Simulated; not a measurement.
# MgH2 (P4_2/mnm):Mg_i (4-fold void), thermodynamic levels from a 72-atom cell

Charge states of Mg_i (4-fold void) in MgH2 (P4_2/mnm), set against the band edges. Model: a cell of 72 host atoms with 1 Mg put in.

Main program and level: unnamed code; place-levels on PBEsol runs: charge-transition levels and formation energies with image-charge correction and potential alignment at the atomic sites.

## Step 1: The structure

The cell holds 73 atoms: 25 Mg and 48 H. Cell: a = 8.954 Å, b = 8.954 Å, c = 9.023 Å, α = 90.0°, β = 90.0°, γ = 90.0°. It derives from MgH2 (space group P4_2/mnm). Nearest the centre at fractional (0.250, 0.000, 0.750): Mg73 at 0.00 Å, H33 at 1.79 Å, H36 at 1.79 Å, H16 at 1.79 Å, H17 at 1.79 Å, Mg14 at 2.36 Å, Mg31 at 2.36 Å, Mg50 at 2.36 Å.

The host's dielectric constants go in as inputs: (4.16, 4.16, 4.21) for the electrons alone, (11.89, 11.89, 8.50) with the ions, from a response run on this crystal (DFPT, PBEsol) at that run's own cell.

The cell's shortest repeat is 9.0 Å.

## Step 2: What was run first

A transition level is the Fermi level at which two charge states cost the same, so each charge needs its own total energy, at its own relaxed structure.

Each atom starts 0.05 Å or so off its site in a random direction: a symmetric start keeps its symmetry, and would miss off-centre moves and Jahn–Teller distortions. Forces are taken at one point at (¼, ¼, ¼). The cell holds 1 electron more than the neutral one, with a uniform background that keeps it neutral on the whole. The electron count is odd, so at least one spin is unpaired; this run locks the moment at 1 μB.

The sampling was tested on the host first: at the k-points planned (1x1x1 shifted 0.25 0.25 0.25) its energy lies 0.000 eV an atom from the dense-mesh value, under the bound of 0.02 eV set for this test; that bounds the host's error, not the defect's.

One of the inputs; charge, spin and start change from state to state.

qm1_M1.relax/input.yaml

```yaml
crystal:
  lattice:
    - [8.95437031, 0.0, 0.0]
    - [0.0, 8.95437031, 0.0]
    - [0.0, 0.0, 9.0232221]
  atoms:
    - { symbol: Mg, position: [0.25, 0.25, 0.16666667] }
    - { symbol: Mg, position: [0.0, 0.0, 0.0] }
[... 2 atom lines left out ...]
    - { symbol: H, position: [0.15222812, 0.15222812, 0.0] }
[... 1 atom line left out ...]
    - { symbol: Mg, position: [0.25, 0.25, 0.5] }
[... 2 atom lines left out ...]
    - { symbol: H, position: [0.40222812, 0.09777188, 0.5] }
[... 2 atom lines left out ...]
    - { symbol: Mg, position: [0.25, 0.25, 0.83333333] }
    - { symbol: Mg, position: [0.0, 0.0, 0.66666667] }
[... 1 atom line left out ...]
    - { symbol: H, position: [0.40222812, 0.09777188, 0.83333333] }
    - { symbol: H, position: [0.15222812, 0.15222812, 0.66666667] }
[... 3 atom lines left out ...]
    - { symbol: H, position: [0.34777188, 0.84777188, 0.0] }
[... 3 atom lines left out ...]
    - { symbol: Mg, position: [0.25, 0.75, 0.5] }
[... 4 atom lines left out ...]
    - { symbol: H, position: [0.09777188, 0.90222812, 0.5] }
    - { symbol: Mg, position: [0.25, 0.75, 0.83333333] }
[... 1 atom line left out ...]
    - { symbol: H, position: [0.34777188, 0.84777188, 0.66666667] }
[... 1 atom line left out ...]
    - { symbol: H, position: [0.15222812, 0.65222812, 0.66666667] }
    - { symbol: H, position: [0.09777188, 0.90222812, 0.83333333] }
[... 1 atom line left out ...]
    - { symbol: Mg, position: [0.5, 0.0, 0.0] }
[... 11 atom lines left out ...]
    - { symbol: Mg, position: [0.5, 0.0, 0.66666667] }
[... 1 atom line left out ...]
    - { symbol: H, position: [0.90222812, 0.09777188, 0.83333333] }
[... 19 atom lines left out ...]
    - { symbol: H, position: [0.59777188, 0.90222812, 0.83333333] }
    - { symbol: Mg, position: [0.25, 0.0, 0.75] }
  host:
    repeats: [2, 2, 3]
    atoms:
      - { symbol: Mg, position: [0.5, 0.5, 0.5] }
      - { symbol: Mg, position: [0.0, 0.0, 0.0] }
      - { symbol: H, position: [0.69554375, 0.69554375, 0.0] }
      - { symbol: H, position: [0.80445625, 0.19554375, 0.5] }
      - { symbol: H, position: [0.30445625, 0.30445625, 0.0] }
      - { symbol: H, position: [0.19554375, 0.80445625, 0.5] }
total_charge: -1
basis:
  ecutwfc: 420
  xc_grid: 2
hamiltonian:
  xc: pbesol
kpoints:
  mp_grid: { grid: [1, 1, 1], shift: [0.25, 0.25, 0.25] }
magnetization:
  spin_polarized: true
  initial_magnetization: 1
  spin_locking: { lock_magnetization: hard }
scf:
  occupations: { method: fixed }
  max_iter: 60
output:
  forces: true
  charged_corrections:
    epsilon: [4.16, 4.16, 4.21]
    static_epsilon: [11.89, 11.89, 8.5]
    defect_position: [0.25, 0.0, 0.75]
relax:
  f_tol: 0.02
  max_steps: 80
  random_displacement: { amplitude: 0.05, seed: 7795 }
checkpoint:
  write: "../qm1_M1.relax.run"
  compress: false
  write_wavefunctions: true
  write_every: 100000
```

Run with:

```
$ dft run input.yaml --threads 4 --pin off --max-ram 7536MiB --backend cpu --events-out ev --progress --plain --runs-dir out
```

Defect states can disperse in a cell of this size, so the energy is taken again at a 2×2×2 shifted mesh, on the relaxed structure.

The run of this state that the levels use, under PBEsol:

qm1_M1.point/input.yaml

```yaml
crystal:
  checkpoint: "../qm1_M1.relax.run"
  host: checkpoint
total_charge: -1
basis:
  ecutwfc: 420
  xc_grid: 2
hamiltonian:
  xc: pbesol
kpoints:
  mp_grid: { grid: [2, 2, 2], shift: [0.5, 0.5, 0.5] }
magnetization:
  spin_polarized: true
  initial_magnetization: 1
  spin_locking: { lock_magnetization: hard }
scf:
  occupations: { method: fermi_dirac, width: 0.01 }
  max_iter: 60
output:
  forces: true
  eigenvalues: true
  charged_corrections:
    epsilon: [4.16, 4.16, 4.21]
    static_epsilon: [11.89, 11.89, 8.5]
    defect_position: [0.25, 0.0, 0.75]
  eigenstates: { localisation: true }
  populations: true
  efg: {}
  band_densities: [{ bands: [v1, v1] }, { bands: [c1, c1] }]
  write_density: true
  write_potential: true
  volumetric_format: npy
  elf: true
checkpoint:
  read: "../qm1_M1.relax.run"
  write: "../qm1_M1.point.run"
  compress: false
  write_wavefunctions: false
  write_every: 100000
```

Relaxations under PBEsol at one point at (¼, ¼, ¼); times on 4 threads of Intel Xeon 6975P-C (Granite Rapids), shared host:

```
charge  moment (μB)  occupations    outcome  steps  largest displacement against the far atoms (Å)  time
    −1            1        fixed  converged     14                                            0.73  68 s
     0            0        fixed  converged     11                                            0.74  23 s
    +1            1        fixed  converged      7                                            0.73  30 s
    +2            0        fixed  converged      9                                            0.74  19 s
     0            2        fixed  converged     11                                            0.76  51 s
```

Single points under PBEsol at a 2×2×2 shifted mesh; times on 4 threads of Intel Xeon 6975P-C (Granite Rapids), shared host:

```
charge  moment (μB)  occupations    outcome  time
    −1            1  fermi-dirac  converged  42 s
     0            0  fermi-dirac  converged  21 s
    +1            1  fermi-dirac  converged  38 s
    +2            0  fermi-dirac  converged  15 s
     0            2  fermi-dirac  converged  51 s
```

Distances (Å) from Mg73 to the nearest atoms after relaxation with PBEsol:

```
charge  moment (μB)      1.      2.      3.      4.      5.      6.
    −1            1  H 1.87  H 1.89  H 1.93  H 1.95  H 1.96  H 2.01
     0            0  H 1.85  H 1.85  H 1.97  H 1.97  H 2.00  H 2.00
     0            2  H 1.87  H 1.87  H 1.95  H 1.96  H 1.96  H 1.96
    +1            1  H 1.86  H 1.86  H 1.96  H 1.97  H 1.97  H 1.99
    +2            0  H 1.85  H 1.85  H 1.97  H 1.97  H 1.97  H 1.97
```

## Step 3: Levels against the band edges, PBEsol

A charged cell interacts with its images and the background, and its potential has another zero than the host's. place-levels removes the first by a point-charge model, screened by the static dielectric constant since the ions have relaxed around the charge, and the second by comparing potentials at atoms far from the defect.

The host is a run of the defect-free crystal in the same cutoffs, grids and k-points, so that basis and sampling errors cancel in part in the differences. Its band edges come from a run of the primitive cell that searches the zone for them. The host is run in a cell of 18 atoms on a matching mesh. Chemical potentials are energies per atom of Mg (hcp), run with the same functional and cutoff.

levels.point.yaml

```yaml
host:
  run: host.point.run
  levels_from: { run: edges.point.run }
states: [qm1_M1.point.run, q0.point.run, qp1_M1.point.run, qp2.point.run, q0_M2.point.run]
geometry_from:
  qm1_M1.point.run: qm1_M1.relax.run
  q0.point.run: q0.relax.run
  qp1_M1.point.run: qp1_M1.relax.run
  qp2.point.run: qp2.relax.run
  q0_M2.point.run: q0_M2.relax.run
  host.point.run: host.relax.run
chemical_potentials:
  Mg:
    energy: -1912.053531
    dataset: "<sha256 of the dataset>"
epsilon: [4.16, 4.16, 4.21]
static_epsilon: [11.89, 11.89, 8.5]
vertical:
  - { from: qm1_M1.point.run, to: qm1_M1.point_neutral.run }
  - { from: qp1_M1.point.run, to: qp1_M1.point_neutral.run }
  - { from: qp2.point.run, to: qp2.point_neutral.run }
```

Run with:

```
$ dft place-levels levels.point.yaml -- --threads 4 --pin off --max-ram 7536MiB
```

Numbers of over 12 decimals in the logs are rounded to 6 here.

Output:

```text
[... repeated set-up lines and file paths are left out, and long positions are rounded to six places ...]
(+2/+1) 3.043 eV above the valence edge, 0.431 eV under the conduction edge
(+1/0) 3.382 eV above the valence edge, 0.092 eV under the conduction edge
(0/-1) 3.634 eV above the valence edge (+4.169 eV without the band-filling correction), in the conduction band
formation energy of charge +2: -3.166 eV with the Fermi level at the valence edge
formation energy of charge +1: -0.123 eV with the Fermi level at the valence edge
formation energy of charge 0: +3.258 eV with the Fermi level at the valence edge
formation energy of charge -1: +6.893 eV with the Fermi level at the valence edge
vertical -1 to 0: no energy, since no alignment is typed
  the change from vertical[0].from (qm1_M1.point.run) to vertical[0].to (qm1_M1.point_neutral.run): by its potential at epsilon [4.16, 4.16, 4.21] it stands at 0.253 0.034 0.821, with an rms radius of about 4.4 Å (2.5 2.1 2.9 Å across the planes of the cell's [...]
vertical +1 to 0: no energy, since no alignment is typed
  the change from vertical[1].from (qp1_M1.point.run) to vertical[1].to (qp1_M1.point_neutral.run): by its potential at epsilon [4.16, 4.16, 4.21] it stands at 0.248 1.000 0.832, with an rms radius of about 5.7 Å (3.3 3.2 3.4 Å across the planes of the cell's [...]
vertical +2 to 0: no energy, since no alignment is typed
  the change from vertical[2].from (qp2.point.run) to vertical[2].to (qp2.point_neutral.run): by its potential at epsilon [4.16, 4.16, 4.21] it stands at 0.251 0.000 0.668, with an rms radius of about 5.8 Å (3.3 3.2 3.4 Å across the planes of the cell's [...]
  edges by pbesol of host.levels_from (edges.point.run), its mesh sampled to repeats of 26.86 Å (the valence edge +0.038 eV and the conduction edge -0.229 eV from those of the host's own run), gap 3.473 eV; the host is sampled to repeats of 25.33 Å
  the defect's cells are sampled to repeats of 25.33 Å, like sampling
  charge +2: -48572.6813 eV with its correction of +1.278 eV, at epsilon [11.89, 11.89, 8.5], aligned at sites: +0.2157 eV, mean over 36 atomic sites at or beyond 4.48 Å from the defect at [0.2500, 0.0000, 0.7500], with +0.000000 for the charge's moments and [...]
  charge +1: -48567.6358 eV with its correction of +0.478 eV, at epsilon [11.89, 11.89, 8.5], aligned at sites: +0.2667 eV, mean over 36 atomic sites at or beyond 4.48 Å from the defect at [0.2500, 0.0000, 0.7500], with -0.000000 for the charge's moments and [...]
  charge 0: +0.000 eV for its dipole among its images, +0.011 omitted
  charge -1: -48556.0795 eV with its correction of -0.142 eV, at epsilon [11.89, 11.89, 8.5], aligned at sites: +0.3542 eV, mean over 36 atomic sites at or beyond 4.48 Å from the defect at [0.2500, 0.0000, 0.7500], with +0.000000 for the charge's moments and [...]
  charge 0: states[4] (q0_M2.point.run) stands 0.461 eV higher, with a moment of 2.00 μB against 0.00
  of states[3] (qp2.point.run): how wide its charge is, is not read beside other atoms or cores, and a band state would take no correction. [...]
  of states[2] (qp1_M1.point.run): how wide its charge is, is not read beside other atoms or cores, and a band state would take no correction. [...]
  of states[1] (q0.point.run): its alignment with the host at atomic sites is doubtful: the mean over the far sites moves by -0.0910 eV from their farther parts to their nearer, more than 0.05 eV. [...]
  of states[0] (qm1_M1.point.run): it parts from the run at its places by a charge that spreads by about 2.9 Å along one vector (1.6 Å or more is wide), by its potential at epsilon [4.16, 4.16, 4.21], taken for that of held ions (one typed too small widens [...]
  of states[4] (q0_M2.point.run): its alignment with the host at atomic sites is doubtful: the mean over the far sites moves by -0.0726 eV from their farther parts to their nearer, more than 0.05 eV. [...]
  of vertical[0].from (qm1_M1.point.run): its displacements don't fall off away from the defect: farther atoms stand 0.076 Å off the host's places. [...]
  of vertical[0].to (qm1_M1.point_neutral.run): its displacements don't fall off away from the defect: farther atoms stand 0.076 Å off the host's places. [...]
  of vertical[1].from (qp1_M1.point.run): its displacements don't fall off away from the defect: farther atoms stand 0.072 Å off the host's places. [...]
  of vertical[1].to (qp1_M1.point_neutral.run): its displacements don't fall off away from the defect: farther atoms stand 0.072 Å off the host's places. [...]
  of vertical[2].from (qp2.point.run): its displacements don't fall off away from the defect: farther atoms stand 0.075 Å off the host's places. [...]
  of vertical[2].to (qp2.point_neutral.run): its displacements don't fall off away from the defect: farther atoms stand 0.075 Å off the host's places. [...]
```

The job ended after 0.43 s (4 threads of Intel Xeon 6975P-C (Granite Rapids), shared host).

Under PBEsol the gap is 3.47 eV, (+2/+1) 3.04, (+1/0) 3.38, (0/−1) 3.63 (outside the gap) (with band filling) eV.

Levels between the charges placed, in eV above the valence top:

```
        gap (eV)  (+2/+1)  (+1/0)  (0/−1)
PBEsol      3.47     3.04    3.38    3.63
```

Corrections by state:

```
charge  moment (μB)  image terms and alignment (eV)  band filling (eV)                                 ε used  over the lowest of its charge, as the program ranks them, band filling apart (eV)
    +2          0.0                           1.278                  -  principal values (8.50, 11.89, 11.89)                                                                              0.000
    +1          1.0                           0.478                  -  principal values (8.50, 11.89, 11.89)                                                                              0.000
     0          0.0                           0.000                  -                                      -                                                                              0.000
    −1          1.0                          -0.142             -0.535  principal values (8.50, 11.89, 11.89)                                                                              0.000
     0          2.0                           0.000                  -                                      -                                                                              0.461
```

The charged structures listed were also run neutral, and place-levels reads from each pair, by the potential or the spins, how wide the charge is by which they differ; that can be the carrier of either run.

```
charge  rms radius (Å)  spread where it is widest against the cell (Å)  wide from (Å)  reading
    +2             5.8                                            3.42           1.56     wide
    +1             5.7                                            3.39           1.56     wide
    −1             4.4                                            2.92           1.56     wide
```

The neutral runs of these pairs need not share the spin of the lowest neutral state, and very wide values only mean spread over the cell.

From the program's caveats on the states, each cut to its opening words:

- charge +2, +1 (1 μB): how wide its charge is, is not read beside other atoms or cores, and a band state would take no correction
- charge +2: its displacements don't fall off away from the defect: farther atoms stand 0.075 Å off the host's places
- charge +1 (1 μB): its displacements don't fall off away from the defect: farther atoms stand 0.072 Å off the host's places
- charge 0: its alignment with the host at atomic sites is doubtful: the mean over the far sites moves by -0.0910 eV from their farther parts to their nearer, more than [...]
- charge 0: its displacements don't fall off away from the defect: farther atoms stand 0.082 Å off the host's places
- charge −1 (1 μB): it parts from the run at its places by a charge that spreads by about 2.9 Å along one vector (1.6 Å or more is wide), by its potential at epsilon [4.16, 4.16, [...]
- charge −1 (1 μB): a band-filling correction moves a carrier to the host's band edge, which changes its energy by -0.535 eV
- charge −1 (1 μB): its alignment with the host at atomic sites is doubtful: the mean over the far sites moves by -0.1256 eV from their farther parts to their nearer, more than [...]
- charge −1 (1 μB): its displacements don't fall off away from the defect: farther atoms stand 0.076 Å off the host's places
- charge −1 (1 μB): its moments are held at its close (magnetization.spin_locking), by a field of 0.007 eV a Bohr magneton, and its energy and levels are of the state that this [...]
- charge 0 (2 μB): its alignment with the host at atomic sites is doubtful: the mean over the far sites moves by -0.0726 eV from their farther parts to their nearer, more than [...]
- charge 0 (2 μB): its sublattices stand up to 0.1537 Å off the host's, which by the two runs' forces adds about -0.02 eV to its energy against the host's, and moves the band [...]
- charge 0 (2 μB): its displacements don't fall off away from the defect: farther atoms stand 0.073 Å off the host's places
- charge 0 (2 μB): its moments are held at its close (magnetization.spin_locking), by a field of 0.200 eV a Bohr magneton, and its energy and levels are of the state that this [...]

Chemical potentials of the elements' reference phases, run alike. Formation energy by charge state (elemental references; gap 3.47 eV):

```
charge  at valence top (eV)  at conduction bottom (eV)  correction included (eV)
    +2                -3.17                       3.78                      1.28
    +1                -0.12                       3.35                      0.48
     0                 3.26                       3.26                      0.00
    −1                 6.89                       3.42                     -0.68
```

Fermi level (eV), lowest formation energy (eV) and a bar from the least value:
```
     0.00      -3.17 
     0.32      -2.54 ###
     0.63      -1.90 ######
     0.95      -1.27 #########
     1.26      -0.64 ############
     1.58      -0.01 ###############
     1.90       0.63 ##################
     2.21       1.26 #####################
     2.53       1.89 ########################
     2.84       2.52 ###########################
     3.16       3.03 #############################
     3.47       3.26 ##############################
```

## Step 4: Effect of the sampling

The relaxations' own energies give the levels at their sampling, for comparison.

levels.relax_mesh.yaml

```yaml
host:
  run: host.relax.run
  levels_from: { run: edges.relax.run }
states: [qm1_M1.relax.run, q0.relax.run, qp1_M1.relax.run, qp2.relax.run, q0_M2.relax.run]
chemical_potentials:
  Mg:
    energy: -1912.053531
    dataset: "<sha256 of the dataset>"
```

Run with:

```
$ dft place-levels levels.relax_mesh.yaml -- --threads 4 --pin off --max-ram 7536MiB
```

Output:

```text
(+2/+1) 3.017 eV above the valence edge, 0.456 eV under the conduction edge
(+1/0) 3.331 eV above the valence edge, 0.142 eV under the conduction edge
[...]
formation energy of charge +2: -3.162 eV with the Fermi level at the valence edge
formation energy of charge +1: -0.145 eV with the Fermi level at the valence edge
formation energy of charge 0: +3.186 eV with the Fermi level at the valence edge
formation energy of charge -1: +6.781 eV with the Fermi level at the valence edge
  edges by pbesol of host.levels_from (edges.relax.run), its mesh sampled to repeats of 26.86 Å (the valence edge +0.038 eV and the conduction edge -0.229 eV from those of the host's own run), gap 3.473 eV; the host is sampled to repeats of 12.66 Å
[... the lines on each state left out ...]
```

It took 0.14 s on 4 threads.

Levels between neighbouring charges, in eV above the valence top:

```
                        gap (eV)  (+2/+1)  (+1/0)  (0/−1)
one point at (¼, ¼, ¼)      3.47     3.02    3.33    3.60
  a 2×2×2 shifted mesh      3.47     3.04    3.38    3.63
```

Going from one point at (¼, ¼, ¼) to a 2×2×2 shifted mesh moves the levels that carry no band-filling term by up to 0.05 eV and formation energies against the elements by up to 0.11 eV; band-filling terms, which differ between samplings, are in these energies.

(Continued in part 2 of 2.)

[Logs are printed without paths, hosts, clocks, repeated set-up lines and the standing remarks that a program may print on its own settings, such as how far it seeks lower states.]

[Hosts, paths, dates, database ids (printed as entryN), source tags and the programs' standing remarks are cut or masked in the printed files.]

[Where a table of states has a column of steps, it counts the stored structures, which are thinned; the runs took as many ionic steps or more.]

[A defect's name tells the site on which it was built; relaxed atoms can leave that site.]

[For some hosts the program warned that the k-mesh of the response run may be too coarse for force constants and the static dielectric constant; such warnings are not shown here.]
